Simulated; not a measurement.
**Ta2O5: deformation potentials from strained cells**

Aim: how do the band edges of Ta2O5 move and split under small strains? The cell was relaxed beforehand at this level; its volume lies 2.4 % under that of the starting entry.

Method: DFT PBEsol, scalar-relativistic, plane waves, PAW; PAW set soft_1.

## Step 1: Set-up

Symmetry: I4/mmm, No. 139, tetragonal system. The conventional cell has a = 5.241 Å, b = 5.241 Å, c = 9.577 Å, α = 90.00°, β = 90.00°, γ = 90.00°. Nearest to Ta lie 5 O at 1.88 to 1.92 Å. O has 2 Ta at 1.88 Å nearest. Nearest to O lie 2 Ta at 1.92 Å. Farther neighbours and most contacts between anions are not listed.

Structure file:

```cif
data_structure
_symmetry_space_group_name_H-M 'P 1'
_symmetry_Int_Tables_number 1
_cell_length_a 6.0550
_cell_length_b 6.0550
_cell_length_c 6.0550
_cell_angle_alpha 128.711
_cell_angle_beta 128.711
_cell_angle_gamma 75.477
_cell_volume 131.53
loop_
_atom_site_label
_atom_site_type_symbol
_atom_site_fract_x
_atom_site_fract_y
_atom_site_fract_z
_atom_site_occupancy
Ta1 Ta 0.19675 0.19675 0.00000 1
Ta2 Ta 0.80325 0.80325 0.00000 1
O3 O 0.00000 0.00000 0.00000 1
O4 O 0.50000 0.00000 0.00000 1
O5 O 0.00000 0.50000 0.00000 1
O6 O 0.00000 0.00000 0.50000 1
O7 O 0.50000 0.50000 0.50000 1
```

## Step 2: Tight relaxation

The runs that follow take small differences, which need a base closer to rest than an ordinary relaxation gives.

input.yaml reads:

```yaml
crystal:
  lattice:
    - [-2.6205197899, 2.6205197899, 4.788347588]
    - [2.6205197899, -2.6205197899, 4.788347588]
    - [2.6205197899, 2.6205197899, -4.788347588]
  atoms:
    - { symbol: Ta, position: [0.1967549883, 0.1967549883, 0.0] }
    - { symbol: Ta, position: [0.8032450117, 0.8032450117, 0.0] }
    - { symbol: O, position: [0.0, 0.0, 0.0] }
    - { symbol: O, position: [0.5, 0.0, 0.0] }
    - { symbol: O, position: [0.0, 0.5, 0.0] }
    - { symbol: O, position: [0.0, 0.0, 0.5] }
    - { symbol: O, position: [0.5, 0.5, 0.5] }
kpoints:
  mp_grid: { grid: [6, 6, 6] }
hamiltonian:
  xc: pbesol
  pseudopotentials: { kind: paw, paw: { folder: soft_1 }, xc_functional: pbe }
scf:
  occupations: { method: fixed }
output:
  forces: true
  stress: true
  eigenvalues: true
basis:
  ecutwfc: 600.0
relax:
  adjacent_minimum: "off"
  f_tol: 0.001
  max_steps: 60
  cell: { stress_tol: 0.01 }
```

Run with:

```
dft run input.yaml --threads 8 --pin off --max-ram 16384MiB --backend cpu --events-out ev --progress --plain --runs-dir out
```

Numbers of over 12 decimals in the logs are rounded to 6 here.

The program printed:

```text
Engine: dft, aarch64-unknown-linux-gnu
Pseudopotentials: kind: paw
Pseudopotential: Ta, paw, valence charge 13, recommended cutoff 420 eV (normal), soft_1/Ta.paw
Pseudopotential: O, paw, valence charge 6, recommended cutoff 420 eV (normal), soft_1/O.paw
Functional definition: PBEsol
  exchange = pbesol_x
  correlation = pbesol_c
Crystal: 7 atoms, lattice volume = 131.529 Å³
[...]
- [-2.6205197899, 2.6205197899, 4.788347588]
    - [2.6205197899, -2.6205197899, 4.788347588]
    - [2.6205197899, 2.6205197899, -4.788347588]
  atoms:
    - { symbol: Ta, position: [0.1967549883, 0.1967549883, 0.0] }
    - { symbol: Ta, position: [0.803245, 0.803245, 0.0] }
    - { symbol: O, position: [0.0, 0.0, 0.0] }
    - { symbol: O, position: [0.5, 0.0, 0.0] }
    - { symbol: O, position: [0.0, 0.5, 0.0] }
    - { symbol: O, position: [0.0, 0.0, 0.5] }
    - { symbol: O, position: [0.5, 0.5, 0.5] }
[key lines of the parts left out:]
SCF converged after 7 iterations
Free energy (F): -22425.452953 eV
Fermi energy:    4.268283 eV
P = ⅓ Tr σ = -0.0010 GPa (-0.010 kbar)
```

Elapsed: 4.9 s, on 8 threads of Arm Neoverse V1, shared host; peak memory 0.82 GiB.

Little changed from the start: no atom moved by 0.005 Å and no cell edge by 0.1 %.

Numbers from this step:

| Property | Result |
| --- | --- |
| free energy | -22425.4530 eV |
| pressure | -9.52e-4 GPa |
| energy per atom | -3203.6361 eV |
| volume per atom | 18.79 Å³/atom |
| VBM k | 0, 0, 0 |
| CBM k | 0, 0, 0 |
| gap on the ground-state mesh | 1.649 eV |
| direct gap on the ground-state mesh | 1.649 eV |

## Step 3: Curvature at the band edges

The curvature is taken from levels at small steps around each extremum, in 13 directions and at two step lengths.

input.yaml, the sections that differ from step 2:

```yaml
scf:
  occupations: { method: gaussian, width: 0.01 }
  n_extra_bands: 13
output:
  eigenvalues: true
  eigenstates:
    kpoints:
      - [0.0, 0.0, 0.0]
      - [-0.003336549, 0.003336549, 0.003336549]
      - [0.003336549, -0.003336549, 0.003336549]
      - [0.006096714, 0.006096714, -0.006096714]
      - [0.0, 0.0, 0.004718593]
      - [-0.004718593, 0.004718593, 0.0]
      - [0.001951731, 0.006670324, -0.001951731]
      - [-0.006670324, -0.001951731, 0.006670324]
      [... 151 more points cut here ...]
checkpoint:
  read: start.run
  write: ck
  compress: false
  write_wavefunctions: false
  write_every: 100000
# crystal, kpoints, hamiltonian, basis: as in step 2
# relax: removed
```

The program printed:

```text
Warning: checkpoint.read: basis.xc_grid differs: saved 2, current 1 (points along each axis for each point of the dense box; where the key is left out runs that use forces, runs that use the stress, dielectric runs by a finite field, finite-displacement phonons, runs of phonons.displacement_patterns under a GGA or a meta-GGA, phonons by method: dfpt, dielectric runs by the response, runs on support functions, runs on [...]
[...]
--- Band table (eV; the first three rows and the last of 30) ---
  k-point 0: bands = [... 24 lower, 2.7779, 3.0799, 3.0799, 4.2683, 5.9174, 6.2415, 6.2415, 6.8995, ... 9 higher]
  k-point 1: bands = [... 24 lower, 2.4105, 2.4850, 2.7817, 3.9558, 6.2641, 6.7969, 7.0699, 7.1794, ... 9 higher]
  k-point 2: bands = [... 24 lower, 2.0373, 2.2206, 2.3198, 3.0171, 6.2847, 7.7111, 8.2437, 8.5733, ... 9 higher]
  k-point 29: bands = [... 24 lower, 2.7349, 3.0223, 3.0223, 4.2674, 6.0365, 8.1056, 8.1056, 9.1312, ... 9 higher]
[key lines of the parts left out:]
SCF converged after 2 iterations
Free energy (F): -22425.453441 eV
Fermi energy:    5.092830 eV
```

Wall time 9.4 s (8 threads); peak memory 1.1 GiB.

This step gave:

| Item | Value |
| --- | --- |
| free energy | -22425.4534 eV |
| energy per atom | -3203.6362 eV |
| gap | 1.649 eV |
| least direct gap at the extrema | 1.649 eV |

Principal masses from central differences at 0.008 and 0.03 1/Å; none where several bands meet, where no mass tensor could be fitted or where the gap at the point is too small for a parabola. Band extrema:

```
      band  point  k1  k2    k3  valleys in the zone  degeneracy  E - E_VBM (eV)  direct gap there (eV)  m1 (m_e)  m2 (m_e)  m3 (m_e)  DOS mass of one valley (m_e)  conductivity mass (m_e)  non-parabolicity (1/eV)
conduction      Γ   0   0     0                    1           1           1.649                  1.649     0.269     0.269      5.64                         0.742                    0.394                        -
conduction      X   0   0  -0.5                    2           1           2.017                  4.077         -         -         -                             -                        -                        -
   valence      Γ   0   0     0                    1           1               0                  1.649         -         -         -                             -                        -                        -
```

The refined gap is 1.649 eV, within a few meV of the value on the ground-state mesh. Spin–orbit coupling is left out, and with these heavy atoms it can move the edges and change the masses.

## Step 4: Strained cell: uniform, +0.5 %

Uniform scaling of the cell gives the volume potentials and the stiffness against it.

The cell differs from the one that the last finished run ended in (a 6.055 → 6.085 Å, b 6.055 → 6.085 Å, c 6.055 → 6.085 Å).

input.yaml reads:

```yaml
crystal:
  lattice:
    - [-2.6336223888, 2.6336223888, 4.8122893259]
    - [2.6336223888, -2.6336223888, 4.8122893259]
    - [2.6336223888, 2.6336223888, -4.8122893259]
  atoms:
    - { symbol: Ta, position: [0.1967549883, 0.1967549883, 0.0] }
    - { symbol: Ta, position: [0.8032450117, 0.8032450117, 0.0] }
    - { symbol: O, position: [0.0, 0.0, 0.0] }
    - { symbol: O, position: [0.5, 0.0, 0.0] }
    - { symbol: O, position: [0.0, 0.5, 0.0] }
    - { symbol: O, position: [0.0, 0.0, 0.5] }
    - { symbol: O, position: [0.5, 0.5, 0.5] }
kpoints:
  mp_grid: { grid: [6, 6, 6] }
hamiltonian:
  xc: pbesol
  pseudopotentials: { kind: paw, paw: { folder: soft_1 }, xc_functional: pbe }
scf:
  occupations: { method: gaussian, width: 0.01 }
  n_extra_bands: 8
output:
  forces: true
  stress: true
  eigenvalues: true
  eigenstates:
    kpoints: [[0.0, 0.0, 0.0], [0.5, 0.5, 0.0], [0.0, 0.0, 0.5], [0.0, 0.0, 0.0]]
  write_potential: true
  volumetric_format: npy
basis:
  ecutwfc: 600.0
relax:
  adjacent_minimum: "off"
  f_tol: 0.002
  max_steps: 30
```

The program printed:

```text
[...]
F+E_penalty+E_count = -22425.43790362 eV   max|allowed force component| = 1.785e-3 eV/Å
  atoms:
    - { symbol: Ta, position: [0.196807, 0.196807, 0] }
    - { symbol: Ta, position: [0.803193, 0.803193, 0] }
    - { symbol: O, position: [0, 0, 0] }
    - { symbol: O, position: [0.5, 0.0, 0.0] }
    - { symbol: O, position: [0.0, 0.5, 0.0] }
    - { symbol: O, position: [0.0, 0.0, 0.5] }
    - { symbol: O, position: [0.5, 0.5, 0.5] }
[key lines of the parts left out:]
SCF converged after 4 iterations
Free energy (F): -22425.437904 eV
Fermi energy:    4.921094 eV
P = ⅓ Tr σ = -2.3992 GPa (-23.992 kbar)
```

Wall time 6.8 s (8 threads); peak memory 0.83 GiB.

No atom moved by 0.005 Å in the relaxation.

From the run's Fermi level; bands 1 to 28 are filled. Levels at the listed points:

```
 k1   k2   k3  band 26 (eV)  band 27 (eV)  band 28 (eV)  band 29 (eV)  band 30 (eV)  band 31 (eV)
  0    0    0        -1.985        -1.985       -0.8133        0.8133         1.119         1.119
0.5  0.5    0        -3.014        -3.009        -2.849         1.164         3.022         3.104
  0    0  0.5        -3.014        -3.009        -2.849         1.164         3.022         3.104
  0    0    0        -1.985        -1.985       -0.8133        0.8133         1.119         1.119
```

The pressure is -2.40 GPa.

## Step 5: Strained cell: uniform, -0.5 %

The opposite sign, so that central differences cancel the even orders.

The cell differs from the one that the last finished run ended in (a 6.085 → 6.025 Å, b 6.085 → 6.025 Å, c 6.085 → 6.025 Å).

input.yaml, as its differences from that of step 4:

```diff
@@ -2,5 +2,5 @@
   lattice:
-    - [-2.6336223888, 2.6336223888, 4.8122893259]
-    - [2.6336223888, -2.6336223888, 4.8122893259]
-    - [2.6336223888, 2.6336223888, -4.8122893259]
+    - [-2.607417191, 2.607417191, 4.7644058501]
+    - [2.607417191, -2.607417191, 4.7644058501]
+    - [2.607417191, 2.607417191, -4.7644058501]
   atoms:
```

The program printed:

```text
[...]
Crystal: 7 atoms, lattice volume = 129.566 Å³
Basis set: ecut = 600 eV, 4243 PW (Γ), exchange–correlation on 100×100×100 points (8 copies of the dense FFT grid, shifted against one another)
Bands: 36, of which v1, the nominal top of the filled ones, is band 28 counted from 1 (27 counted from 0)
Symmetry: 16 space group operations
[...]
F+E_penalty+E_count = -22425.43743587 eV   max|allowed force component| = 5.850e-5 eV/Å
  atoms:
    - { symbol: Ta, position: [0.196704, 0.196704, 0] }
    - { symbol: Ta, position: [0.803296, 0.803296, 0] }
    - { symbol: O, position: [0, 0, 0] }
    - { symbol: O, position: [0.5, 0.0, 0.0] }
    - { symbol: O, position: [0.0, 0.5, 0.0] }
    - { symbol: O, position: [0.0, 0.0, 0.5] }
    - { symbol: O, position: [0.5, 0.5, 0.5] }
[key lines of the parts left out:]
SCF converged after 3 iterations
Free energy (F): -22425.437436 eV
Fermi energy:    5.267481 eV
P = ⅓ Tr σ = 2.5669 GPa (25.669 kbar)
```

Wall time 6.4 s (8 threads); peak memory 0.83 GiB; 47 s of CPU time.

No atom moved by 0.005 Å in the relaxation.

From the run's Fermi level; bands 1 to 28 are filled. Levels at the listed points:

| k1 | k2 | k3 | band 26 (eV) | band 27 (eV) | band 28 (eV) | band 29 (eV) | band 30 (eV) | band 31 (eV) |
| --- | --- | --- | --- | --- | --- | --- | --- | --- |
| 0 | 0 | 0 | -2.041 | -2.041 | -0.8357 | 0.8357 | 1.179 | 1.179 |
| 0.5 | 0.5 | 0 | -3.118 | -3.03 | -2.918 | 1.22 | 3.158 | 3.22 |
| 0 | 0 | 0.5 | -3.118 | -3.03 | -2.918 | 1.22 | 3.158 | 3.22 |
| 0 | 0 | 0 | -2.041 | -2.041 | -0.8357 | 0.8357 | 1.179 | 1.179 |

The pressure is 2.57 GPa.

## Step 6: Strained cell: along x, +0.5 %

A stretch along x gives the potentials and stresses for that axis.

The cell differs from the one that the last finished run ended in (a 6.025 → 6.061 Å, b 6.025 → 6.061 Å, c 6.025 → 6.061 Å, α 128.7 → 128.5°).

input.yaml, as its differences from that of step 5:

```diff
@@ -2,5 +2,5 @@
   lattice:
-    - [-2.607417191, 2.607417191, 4.7644058501]
-    - [2.607417191, -2.607417191, 4.7644058501]
-    - [2.607417191, 2.607417191, -4.7644058501]
+    - [-2.6336223888, 2.6205197899, 4.788347588]
+    - [2.6336223888, -2.6205197899, 4.788347588]
+    - [2.6336223888, 2.6205197899, -4.788347588]
   atoms:
```

The program printed:

```text
[...]
Crystal: 7 atoms, lattice volume = 132.186 Å³
Basis set: ecut = 600 eV, 4411 PW (Γ), exchange–correlation on 100×100×100 points (8 copies of the dense FFT grid, shifted against one another)
Bands: 36, of which v1, the nominal top of the filled ones, is band 28 counted from 1 (27 counted from 0)
Symmetry: 8 space group operations
[...]
F+E_penalty+E_count = -22425.45004826 eV   max|allowed force component| = 8.002e-4 eV/Å
  atoms:
    - { symbol: Ta, position: [0.197021, 0.197021, 0] }
    - { symbol: Ta, position: [0.802979, 0.802979, 0] }
    - { symbol: O, position: [0, 0, 0] }
    - { symbol: O, position: [0.5, 5.551115123125783e-17, 0.0] }
    - { symbol: O, position: [5.551115123125783e-17, 0.5, 0.0] }
    - { symbol: O, position: [-5.551115123125783e-17, -5.551115123125783e-17, 0.5] }
    - { symbol: O, position: [0.5, 0.5, 0.5] }
[key lines of the parts left out:]
SCF converged after 5 iterations
Free energy (F): -22425.450048 eV
Fermi energy:    5.033235 eV
P = ⅓ Tr σ = -0.8972 GPa (-8.972 kbar)
```

Wall time 9.5 s (8 threads); peak memory 0.9 GiB.

Hardly anything moved in the relaxation; the energy changed by under 0.2 meV an atom.

From the run's Fermi level; bands 1 to 28 are filled. Levels at the listed points:

| k1 | k2 | k3 | band 26 (eV) | band 27 (eV) | band 28 (eV) | band 29 (eV) | band 30 (eV) | band 31 (eV) |
| --- | --- | --- | --- | --- | --- | --- | --- | --- |
| 0 | 0 | 0 | -2.03 | -1.977 | -0.8235 | 0.8235 | 1.132 | 1.134 |
| 0.5 | 0.5 | 0 | -3.041 | -3.016 | -2.868 | 1.178 | 3.065 | 3.131 |
| 0 | 0 | 0.5 | -3.041 | -3.016 | -2.868 | 1.178 | 3.065 | 3.131 |
| 0 | 0 | 0 | -2.03 | -1.977 | -0.8235 | 0.8235 | 1.132 | 1.134 |

## Step 7: Strained cell: along x, -0.5 %

The opposite sign, so that central differences cancel the even orders.

The cell differs from the one that the last finished run ended in (α 128.5 → 128.9°, γ 75.6 → 75.3°; other edges change by under 0.2 %).

input.yaml, as its differences from that of step 6:

```diff
@@ -2,5 +2,5 @@
   lattice:
-    - [-2.6336223888, 2.6205197899, 4.788347588]
-    - [2.6336223888, -2.6205197899, 4.788347588]
-    - [2.6336223888, 2.6205197899, -4.788347588]
+    - [-2.607417191, 2.6205197899, 4.788347588]
+    - [2.607417191, -2.6205197899, 4.788347588]
+    - [2.607417191, 2.6205197899, -4.788347588]
   atoms:
```

The program printed:

```text
[...]
Crystal: 7 atoms, lattice volume = 130.871 Å³
Basis set: ecut = 600 eV, 4347 PW (Γ), exchange–correlation on 100×100×100 points (8 copies of the dense FFT grid, shifted against one another)
Bands: 36, of which v1, the nominal top of the filled ones, is band 28 counted from 1 (27 counted from 0)
Symmetry: 8 space group operations
[...]
F+E_penalty+E_count = -22425.45002709 eV   max|allowed force component| = 7.837e-4 eV/Å
  atoms:
    - { symbol: Ta, position: [0.196487, 0.196487, 0] }
    - { symbol: Ta, position: [0.803513, 0.803513, 0] }
    - { symbol: O, position: [0, 0, 0] }
    - { symbol: O, position: [0.5, 0.0, 0.0] }
    - { symbol: O, position: [0.0, 0.5, 0.0] }
    - { symbol: O, position: [0.0, 0.0, 0.5] }
    - { symbol: O, position: [0.5, 0.5, 0.5] }
[key lines of the parts left out:]
SCF converged after 5 iterations
Free energy (F): -22425.450027 eV
Fermi energy:    5.153371 eV
P = ⅓ Tr σ = 0.9159 GPa (9.159 kbar)
```

Wall time 9.8 s (8 threads); peak memory 0.89 GiB; 74 s of CPU time.

No atom moved by 0.005 Å in the relaxation.

From the run's Fermi level; bands 1 to 28 are filled. Levels at the listed points:

```
 k1   k2   k3  band 26 (eV)  band 27 (eV)  band 28 (eV)  band 29 (eV)  band 30 (eV)  band 31 (eV)
  0    0    0         -2.05        -1.996       -0.8249        0.8249         1.163         1.165
0.5  0.5    0        -3.086         -3.03        -2.901         1.205         3.114         3.193
  0    0  0.5        -3.086         -3.03        -2.901         1.205         3.114         3.193
  0    0    0         -2.05        -1.996       -0.8249        0.8249         1.163         1.165
```

## Step 8: Strained cell: along z, +0.5 %

A stretch along z gives the potentials and stresses for that axis.

The cell differs from the one that the last finished run ended in (a 6.049 → 6.074 Å, b 6.049 → 6.074 Å, c 6.049 → 6.074 Å, β 128.7 → 128.9°).

input.yaml, as its differences from that of step 7:

```diff
@@ -2,5 +2,5 @@
   lattice:
-    - [-2.607417191, 2.6205197899, 4.788347588]
-    - [2.607417191, -2.6205197899, 4.788347588]
-    - [2.607417191, 2.6205197899, -4.788347588]
+    - [-2.6205197899, 2.6205197899, 4.8122893259]
+    - [2.6205197899, -2.6205197899, 4.8122893259]
+    - [2.6205197899, 2.6205197899, -4.8122893259]
   atoms:
```

The program printed:

```text
[...]
Crystal: 7 atoms, lattice volume = 132.186 Å³
Basis set: ecut = 600 eV, 4403 PW (Γ), exchange–correlation on 100×100×100 points (8 copies of the dense FFT grid, shifted against one another)
Bands: 36, of which v1, the nominal top of the filled ones, is band 28 counted from 1 (27 counted from 0)
Symmetry: 16 space group operations
[...]
atoms:
    - { symbol: Ta, position: [0.196278, 0.196278, 0] }
    - { symbol: Ta, position: [0.803722, 0.803722, 0] }
    - { symbol: O, position: [0, 0, 0] }
    - { symbol: O, position: [0.5, -2.7755575615628914e-17, 0.0] }
    - { symbol: O, position: [-2.7755575615628914e-17, 0.5, 0.0] }
    - { symbol: O, position: [2.7755575615628914e-17, 2.7755575615628914e-17, 0.5] }
    - { symbol: O, position: [0.5, 0.5, 0.5] }
[key lines of the parts left out:]
SCF converged after 5 iterations
Free energy (F): -22425.451249 eV
Fermi energy:    5.040102 eV
P = ⅓ Tr σ = -0.6640 GPa (-6.640 kbar)
```

Wall time 6.8 s (8 threads); peak memory 0.83 GiB.

From the run's Fermi level; bands 1 to 28 are filled. Levels at the listed points:

```
 k1   k2   k3  band 26 (eV)  band 27 (eV)  band 28 (eV)  band 29 (eV)  band 30 (eV)  band 31 (eV)
  0    0    0        -2.004        -2.004       -0.8149        0.8149          1.15          1.15
0.5  0.5    0        -3.054        -3.028        -2.884         1.191          3.07         3.165
  0    0  0.5        -3.054        -3.028        -2.884         1.191          3.07         3.165
  0    0    0        -2.004        -2.004       -0.8149        0.8149          1.15          1.15
```

[end of part 1 of 2]

[Launcher and loader lines and one remark on files are left out of these logs.]

[Logs are printed without paths, hosts, clocks, repeated set-up lines and the standing remarks that a program may print on its own settings, such as how far it seeks lower states.]

[Hosts, paths, dates, database ids (printed as entryN), source tags and the programs' standing remarks are cut or masked in the printed files.]
